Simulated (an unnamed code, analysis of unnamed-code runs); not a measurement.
# Sn_Li (+2) in a 64-atom cell of LiCl (Fm-3m), part 2 of 2

Wanted: the geometry of Sn_Li at charge +2 in LiCl (Fm-3m), and the states that it brings. We take a cell of 64 host atoms with 1 Li taken out and 1 Sn put in.

unnamed code; plane-wave PAW DFT, r2SCAN; relaxation and single points of a defect supercell at fixed charge in a uniform background.

So far: Set-up; Geometry, r2SCAN.

## 3. Levels and charges at this geometry

Level of this step: plane-wave PAW DFT, r2SCAN; single point of a charged defect supercell on the structure relaxed with r2SCAN (unnamed code).

This run also reports how far each state near the gap is spread, and the spin density at the nuclei.

Input file qp2_M1.point/input.yaml:

```yaml
crystal:
  checkpoint: "../qp2_M1.relax_smeared.run"
  host: checkpoint
total_charge: 2
basis:
  ecutwfc: 500
  xc_grid: 2
hamiltonian:
  xc: r2scan
kpoints:
  mp_grid: { grid: [1, 1, 1] }
magnetization:
  spin_polarized: true
  initial_magnetization: 1
  spin_locking: { lock_magnetization: hard }
scf:
  occupations: { method: fermi_dirac, width: 0.01 }
  max_iter: 100
output:
  forces: true
  eigenvalues: true
  charged_corrections:
    epsilon: 3.15
    static_epsilon: 9.36
    defect_position: [0.5, 0.5, 0.5]
  eigenstates: { localisation: true }
  populations: true
  efg: {}
  band_densities: [{ bands: [v1, v1] }, { bands: [c1, c1] }]
  write_density: true
  write_potential: true
  volumetric_format: npy
checkpoint:
  read: "../qp2_M1.relax_smeared.run"
  write: "../qp2_M1.point.run"
  compress: false
  write_wavefunctions: false
  write_every: 100000
```

Command:

```sh
$ dft run input.yaml --threads 4 --pin off --max-ram 14131MiB --backend cpu --events-out ev --progress --plain --runs-dir out
```

Numbers of over 12 decimals in the logs are rounded to 6 here.

The program printed:

```text
[...]
crystal.checkpoint: the structure is that of <dir>, a `relax` run, at its step 5: its result, under r2scan at a charge of 2 e; 64 atoms read, 0 with a starting moment; crystal.structure_sha256 for this input is
Sn: output.efg is read without spin–orbit coupling, which moves field gradients at and beside such atoms by some per cent and up to a factor of two; PAW files take it under magnetization.noncollinear and magnetization.spin_orbit
[...]
Crystal: 64 atoms, lattice volume = 1068.620 Å³
Basis set: ecut = 500 eV, 27201 PW (Γ), exchange–correlation on 150×150×150 points (8 copies of the dense FFT grid, shifted against one another)
Bands: 229, of which v1, the nominal top of the filled ones, is band 165 counted from 1 (164 counted from 0)
Symmetry: 1 space group operations
[...]
k-points: 1
[...]
Stability of the state it starts from, as read at its close in the collinear treatment: not read, because the mixer in use, unlike msr1, does not test its closes by its own steps (another_mixer); its run was given moments
Starting moments: Σ|m| = 1 μB on 64 of 64 sites; this step starts from the density that it was given
[...]
SCF iter   1: F=—  HF=-47206.890842 eV  |F-HF|=—  |Δ(HF+E_count)|=         —  Δρ=2.12e-7 (↑2.07e-7 ↓2.12e-7)  dr2=2.49e-9  dr2_τ=1.66e-11  dr2_m=2.17e-12  M=1.000 μB ∫|m|=1.192 μB  β_m=1.20  ethr=2.45e-12  ⟨swp⟩=3.0  Hψ=1094  notcnv=0
[...]
SCF iter   2: F=-47206.890842 eV  HF=-47206.890842 eV  |F-HF|=4.58e-10  |Δ(HF+E_count)|=  2.98e-10  Δρ=1.58e-7 (↑1.58e-7 ↓1.56e-7)  dr2=1.36e-9  dr2_τ=9.04e-12  dr2_m=1.58e-13  M=1.000 μB ∫|m|=1.192 μB  ethr=1.00e-12  ⟨swp⟩=6.0  Hψ=1649  notcnv=0
SCF 1 converged in 2 iterations: F = -47206.890842 eV  dr2 = 1.36e-9
[...]
this state was not tested for a lower state beside it, because the mixer in use, unlike msr1, does not test its closes by its own steps (another_mixer; see scf.mixing.algorithm and scf.lower_state_search)
SCF converged after 2 iterations
Magnetization: 1.0000 μB (165.0000 up, 164.0000 down)
Absolute magnetization: 1.1263 μB (∫|ρ↑−ρ↓|, with the PAW one-centre terms)
[...]
Per-site moments (μB) at R_I (Å): [(0.000182364, 1.059229), (-1.8632523982766543e-5, 1.041003), (-1.8664832200296077e-5, 1.041295), [... 61 left out ...]
Free energy (F): -47206.890842 eV
[...]
Internal energy: -47206.890842 eV  (E = F + TS)
E sigma→0 (E₀):  -47206.890842 eV
Fermi energy:    3.714359 (↑ 5.571404, ↓ 2.869273) eV
[...]
--- Forces (eV/Å), atoms counted from 1 ---
  atom   1  Li     0.00002133     0.00129400     0.00100351
  atom   2  Li    -0.00052061     0.00252358     0.00147780
  [... 28 atoms left out ...]
  atom  31  Cl     0.00070791    -0.00016684    -0.00020347
  [... 2 atoms left out ...]
  atom  34  Li     0.00004996    -0.00031996    -0.00099483
  [... 9 atoms left out ...]
  atom  44  Li    -0.00034422    -0.00134520    -0.00114094
  [... 1 atom left out ...]
  atom  46  Cl     0.00017283     0.00066066    -0.00017711
  [... 6 atoms left out ...]
  atom  53  Cl     0.00000531    -0.00076872     0.00100452
  [... 3 atoms left out ...]
  atom  57  Sn     0.00069718     0.00007241    -0.00035305
  [... 1 atom left out ...]
  atom  59  Li     0.00064087     0.00184157     0.00129550
  [... 1 atom left out ...]
  atom  61  Cl    -0.00001388    -0.00026330    -0.00139544
  atom  62  Cl    -0.00020926    -0.00003505     0.00013363
  atom  63  Cl    -0.00129132     0.00013488    -0.00049229
  [... 1 atom left out ...]
  max |Σ_I F_I| component: 8.72e-3 eV/Å
--- PAW observables at the nuclei: V_zz in 10²¹ V/m², potentials from the cell's mean, atoms counted from 1 ---
  [... 60 lines on atoms farther from the defect left out ...]
  atom  31  Cl V_zz =   +10.384013   η = 0.0005   by run symmetry: allowed
            electrostatic potential = -1772.097297 V   contact ρ = 24060.854867 e/Å³   contact ρ_s (e/Å³): all electrons +0.758438, valence +0.682888
  [... 4 lines on atoms farther from the defect left out ...]
  atom  34  Li V_zz =    +0.037915   η = 0.9205   by run symmetry: allowed
[...]
atom  44  Li V_zz =    +0.037895   η = 0.9074   by run symmetry: allowed
[...]
atom  46  Cl V_zz =   +10.386328   η = 0.0008   by run symmetry: allowed
[...]
atom  53  Cl V_zz =   +10.384822   η = 0.0004   by run symmetry: allowed
[...]
atom  57  Sn V_zz =    -0.007059   η = 0.4879   by run symmetry: allowed
[...]
atom  59  Li V_zz =    +0.037798   η = 0.9112   by run symmetry: allowed
[...]
atom  61  Cl V_zz =   +10.383118   η = 0.0011   by run symmetry: allowed
[...]
atom  62  Cl V_zz =   +10.385691   η = 0.0006   by run symmetry: allowed
[...]
atom  63  Cl V_zz =   +10.385938   η = 0.0006   by run symmetry: allowed
[...]
--- Charged-cell corrections in eV (Makov–Payne, q = +2.000 e, ε = 3.150 of the electrons, 9.360 with the ions) ---
[...]
E_corr1          = +2.537280  (monopole, q²α_M/2εL)
  F Makov-Payne    = n/a  (the rows are of the electrons' constant alone; dft place-levels tells what screens the charge)
[...]
--- Band table (eV) ---
[...]
--- Löwdin populations: 64 sites ---
  site symbol       q [e]    m [muB]
     0     Li      2.3089     0.0003
     1     Li      2.3105    -0.0000
  [... 28 atoms left out ...]
    30     Cl      7.4243     0.0857
  [... 2 atoms left out ...]
    33     Li      2.3112    -0.0004
  [... 9 atoms left out ...]
    43     Li      2.3112    -0.0004
  [... 1 atom left out ...]
    45     Cl      7.4243     0.0858
  [... 6 atoms left out ...]
    52     Cl      7.4243     0.0857
  [... 3 atoms left out ...]
    56     Sn     12.9633     0.4154
  [... 1 atom left out ...]
    58     Li      2.3112    -0.0004
  [... 1 atom left out ...]
    60     Cl      7.4244     0.0857
    61     Cl      7.4243     0.0857
    62     Cl      7.4243     0.0858
  [... 1 atom left out ...]
  spilling = 0.004975 (of n_electrons = 329.000000)
--- Band densities, each state counted as filled ---
  window                                       electrons  max residual (eV)  cut levels
  bands: [v1, v1]                    1.000000 + 1.000000             1.1e-5           0
  bands: [c1, c1]                    1.000000 + 1.000000             6.8e-6           2
```

Wall time 35 s (4 threads of Arm Neoverse V1, shared host); peak memory 2.1 GiB.

States next to the filling edge at the first k-point, on the run's own zero (eigenstates.tsv). The participation number counts the atoms that a state is spread over, of 64; bands count from 0.

```csv
spin,band,energy (eV),occupation,participation,largest share on,share
down,158,1.562,1.00,17.0,Cl13,0.10
down,159,1.567,1.00,9.6,Cl22,0.19
down,160,1.567,1.00,9.6,Cl39,0.18
down,161,1.751,1.00,32.0,Cl39,0.05
down,162,1.752,1.00,30.9,Cl5,0.05
down,163,1.752,1.00,31.8,Cl22,0.05
down,164,3.976,0.00,6.0,Sn57,0.34
down,165,8.036,0.00,6.3,Sn57,0.35
down,166,8.036,0.00,6.3,Sn57,0.35
down,167,8.037,0.00,6.2,Sn57,0.35
down,168,9.120,0.00,59.3,Li12,0.02
up,159,1.564,1.00,9.6,Cl22,0.19
up,160,1.564,1.00,9.6,Cl39,0.18
up,161,1.746,1.00,31.7,Cl39,0.05
up,162,1.746,1.00,30.6,Cl5,0.05
up,163,1.746,1.00,31.5,Cl22,0.05
up,164,3.453,1.00,6.3,Sn57,0.33
up,165,7.701,0.00,5.2,Sn57,0.40
up,166,7.701,0.00,5.2,Sn57,0.40
up,167,7.702,0.00,5.1,Sn57,0.40
up,168,9.104,0.00,59.2,Li12,0.02
up,169,9.302,0.00,55.2,Cl8,0.02
```

Under r2SCAN at the zone centre alone, the highest filled state is spin up, spread over 6 of 64 atoms, and the lowest empty one, 0.52 eV above it, is spin down, spread over 6 of 64 atoms.

Valence electrons by atom (Löwdin), nearest atoms first, with the excess over far atoms of the same element, which can also hold differences between inequivalent host sites (the log counts sites from 0):

```csv
atom,distance from the centre (Å),electrons,excess
Sn57,0.01,12.963,-
Cl63,2.58,7.424,-0.198
Cl46,2.58,7.424,-0.198
Cl53,2.58,7.424,-0.198
Cl61,2.58,7.424,-0.198
Cl62,2.58,7.424,-0.198
Cl31,2.59,7.424,-0.198
Li44,3.81,2.311,0.001
```

The largest moments in the atoms' spheres: Sn57 0.27, Cl46 0.08, Cl63 0.08, Cl53 0.08, Cl31 0.08, Cl61 0.08 μB.

Isotropic hyperfine couplings from the contact spin densities (Fermi contact term with core polarisation, no dipolar part), the largest:

```csv
atom,isotope,distance from the centre (Å),contact spin density (e/Å³),A (MHz)
Sn57,119Sn,0.01,97.0,-24084.0
Cl46,35Cl,2.58,0.760,49.4
Cl63,35Cl,2.58,0.760,49.4
Cl53,35Cl,2.58,0.759,49.3
Cl61,35Cl,2.58,0.759,49.3
Cl31,35Cl,2.59,0.758,49.3
Cl62,35Cl,2.58,0.758,49.3
Li25,7Li,5.11,0.0511,13.2
Li41,7Li,5.11,0.0511,13.2
Li49,7Li,5.11,0.0511,13.1
```

Spin density in the ac plane at fractional y = 0.500, through the centre, with atoms of Li and Cl and Sn within 0.45 Å of it.

Ten even steps from '0' (-0.18 e/Å³) to '9' (0.08 e/Å³), each cell a mean:
```
77777777777677777767777777777
77777766776777777776776777777
77777766667777777776666777777
77777766667777887776666677777
77776666666678997766666667777
76666666666667777666666666667
77766666667778998777666666677
77766666777777887777766666677
76677766776677777766776677766
67777767776778888776776777776
77777777876799789877887777777
77778997986796028877987997777
77778887986797359877987887777
67777777776789999777776777777
66777766776777777776776677776
77677666776667777666766677667
77766666677778997777766666677
77766666666777787776666666677
77666666666667887666666666667
77777666666778997776666677777
77777766667777877776666677777
77777766666777777776666777777
77777776776777777767776777777
77777777777667777667777777777
```
Columns run along a (10.2 Å), rows up along c (10.2 Å). Atoms in or near the plane, at fractional coordinates: Li at (0.00, 0.00), Li at (0.24, 0.24), Cl at (0.00, 0.25), Cl at (0.25, 0.00), Li at (0.00, 0.50), Li at (0.24, 0.76), Cl at (0.00, 0.75), Cl at (0.25, 0.50), Li at (0.50, 0.00), Li at (0.76, 0.24), Cl at (0.50, 0.25), Cl at (0.75, 0.00), Sn at (0.50, 0.50), Li at (0.76, 0.76) and more.

Electrostatic potential energy in the ac plane at fractional y = 0.500, through the centre, with atoms of Li and Cl and Sn within 0.45 Å of it. With pseudopotentials it is smooth inside the atoms' cores, unlike the true potential.

Values in eV, 13 rows by 16 columns, each cell a mean:
```
-12   3   4 -23 -31  -3   5  -8 -12   3   3 -25 -30  -1   5  -7
  5   7   7   4   4   7   7   4   3   6   7   5   3   6   7   5
-29  -2   3 -16 -13   4   3 -26 -33  -3   5  -7 -20  -1   3 -22
-40  -6   3 -13 -11   4   2 -33 -39  -6   5  -5 -17   0   1 -33
  0   6   7   5   5   7   5   0  -2   4   7   6   5   7   7   2
 -5   4   4 -15 -19   1  -2  -9  -7  -6   3 -13 -20   1   5  -2
-25   0  -1 -39 -44  -9  -8   1   6 -10  -2 -37 -45 -11   3 -17
  1   6   6  -4  -7   4   1  -9  -9  -2   5  -4  -8   4   6   2
 -8   5   7   4   4   6   5  -5  -9   4   7   5   3   6   6  -4
-44  -9   2 -20 -17   4   0 -38 -44  -9   5  -9 -25  -3   0 -38
-17   2   4  -9  -7   5   5 -15 -21   1   6  -2 -12   1   5 -12
  4   7   7   2   1   6   7   4   3   6   7   2   1   6   7   5
-20   2   2 -31 -40  -7   4 -13 -20   2   1 -34 -39  -5   5 -13
```
Columns run along a (10.2 Å; values clipped at the 3rd and 97th percentile), rows up along c (10.2 Å). Atoms in or near the plane, at fractional coordinates: Li at (0.00, 0.00), Li at (0.24, 0.24), Cl at (0.00, 0.25), Cl at (0.25, 0.00), Li at (0.00, 0.50), Li at (0.24, 0.76), Cl at (0.00, 0.75), Cl at (0.25, 0.50), Li at (0.50, 0.00), Li at (0.76, 0.24), Cl at (0.50, 0.25), Cl at (0.75, 0.00), Sn at (0.50, 0.50), Li at (0.76, 0.76) and more.

Valence density in the ac plane at fractional y = 0.500, through the centre, with atoms of Li and Cl and Sn within 0.45 Å of it. It is the smooth field of the valence electrons, not physical close to the nuclei.

Values in units of 1e0 e/Å³, 13 rows by 16 columns, each cell a mean:
```
1.5 0.1 0.3 1.3 1.3 0.7 0.1 0.8 1.5 0.1 0.4 1.3 1.3 0.6 0.1 0.8
0.2 0.1 0.1 0.2 0.3 0.1 0.1 0.2 0.3 0.1 0.1 0.2 0.3 0.1 0.1 0.2
1.3 0.6 0.1 2.3 1.6 0.1 0.4 1.3 1.3 0.6 0.1 0.6 3.1 0.2 0.4 1.2
1.2 0.8 0.1 1.7 1.2 0.1 0.5 1.4 1.2 0.8 0.1 0.5 2.4 0.2 0.5 1.4
0.5 0.2 0.1 0.1 0.1 0.1 0.1 0.5 0.6 0.2 0.1 0.1 0.1 0.1 0.1 0.4
0.5 0.1 0.3 1.0 1.2 0.5 0.3 1.8 2.5 0.5 0.3 1.0 1.2 0.5 0.1 0.3
3.9 0.1 0.5 1.3 1.1 0.9 0.6 6.4 9.5 1.2 0.6 1.4 1.0 0.9 0.1 2.1
0.1 0.1 0.2 0.7 0.8 0.3 0.2 0.8 1.1 0.3 0.2 0.7 0.8 0.3 0.1 0.1
0.9 0.3 0.1 0.1 0.1 0.1 0.2 0.7 0.8 0.3 0.1 0.1 0.1 0.1 0.2 0.7
1.1 0.9 0.2 2.9 2.1 0.1 0.5 1.4 1.1 0.9 0.1 0.8 4.1 0.3 0.5 1.4
1.1 0.4 0.1 1.0 0.7 0.1 0.3 1.0 1.2 0.5 0.1 0.3 1.4 0.1 0.3 1.0
0.1 0.1 0.1 0.4 0.5 0.2 0.1 0.1 0.1 0.1 0.1 0.4 0.5 0.2 0.1 0.1
2.9 0.1 0.4 1.4 1.2 0.8 0.1 1.6 2.9 0.1 0.5 1.4 1.2 0.8 0.1 1.5
```
Columns run along a (10.2 Å), rows up along c (10.2 Å). Atoms in or near the plane, at fractional coordinates: Li at (0.00, 0.00), Li at (0.24, 0.24), Cl at (0.00, 0.25), Cl at (0.25, 0.00), Li at (0.00, 0.50), Li at (0.24, 0.76), Cl at (0.00, 0.75), Cl at (0.25, 0.50), Li at (0.50, 0.00), Li at (0.76, 0.24), Cl at (0.50, 0.25), Cl at (0.75, 0.00), Sn at (0.50, 0.50), Li at (0.76, 0.76) and more.

From the caveats of place-levels on the r2SCAN run of this state at the zone centre alone, each cut to its opening words:

- charge +2 (1 μB): it parts from the run that its charge is read beside by 2 carriers, of which the mean alone is read, by its potential at epsilon 3.15, taken for that of held [...]
- charge +2 (1 μB): its only k-point is the zone centre, where a defect's energies can be off by tenths of an eV or more
- charge +2 (1 μB): flagged: stability check not made

## 4. Summary of results

```
charge                                                                 : +2
total moment                                                           : 1.00 μB, locked in the input
energy gained in the first finished relaxation of this state as set up : 1.12 eV, from the randomly displaced start
largest displacement from the ideal sites                              : 0.20 Å
neighbours of Sn57                                                     : Cl 2.58, Cl 2.58, Cl 2.58, Cl 2.58, Cl 2.58, Cl 2.58 Å
correction by place-levels, image charge and alignment (r2SCAN)        : 1.41 eV
move of Sn57 off its site                                              : 0.00 Å
highest filled state at the first k-point                              : spin up, spread over 6 of 64 atoms
lowest empty state at the first k-point                                : 0.52 eV above it, spin down, spread over 6 of 64 atoms
largest moment in an atom's sphere                                     : 0.27 μB on Sn57
largest contact hyperfine coupling                                     : -24084 MHz (119Sn, Sn57)
```

**Reading.** At charge +2 the cell relaxes by 1.12 eV from its start (a figure that depends in part on that start) in its first finished relaxation; after the last one (r2SCAN) atoms stand up to 0.20 Å from the ideal sites; at the first k-point the highest filled state is spread over 6 of 64 atoms and the lowest empty one lies 0.52 eV above it. place-levels (r2SCAN) holds charge +2 at 1 μB, and puts (+2/+1) at 1.24 eV above the valence top, with a gap of 7.29 eV. The energy fell by 1.121 eV from the randomly displaced start; against the sites as typed, Li28 ends farthest off, by 0.20 Å, once the mean shift is taken out. Against a neutral run at the same places, place-levels reads the difference in charge as narrow (1.53 Å where it is widest against the cell, wide from 1.77 Å); the carrier so read can be that of either run. Limits: sampling at the zone centre alone can move energies of charged and open-shell states by tenths of an eV or more in cells of this size; r2SCAN makes the gap too small and tends to spread out bound carriers; spin–orbit coupling, which can matter with heavy atoms, is left out.

[Logs are printed without paths, hosts, clocks, repeated set-up lines and the standing remarks that a program may print on its own settings, such as how far it seeks lower states.]

[Hosts, paths, dates, database ids (printed as entryN), source tags and the programs' standing remarks are cut or masked in the printed files.]

[A defect's name tells the site on which it was built; relaxed atoms can leave that site.]

[For some hosts the program warned that the k-mesh of the response run may be too coarse for force constants and the static dielectric constant; such warnings are not shown here.]
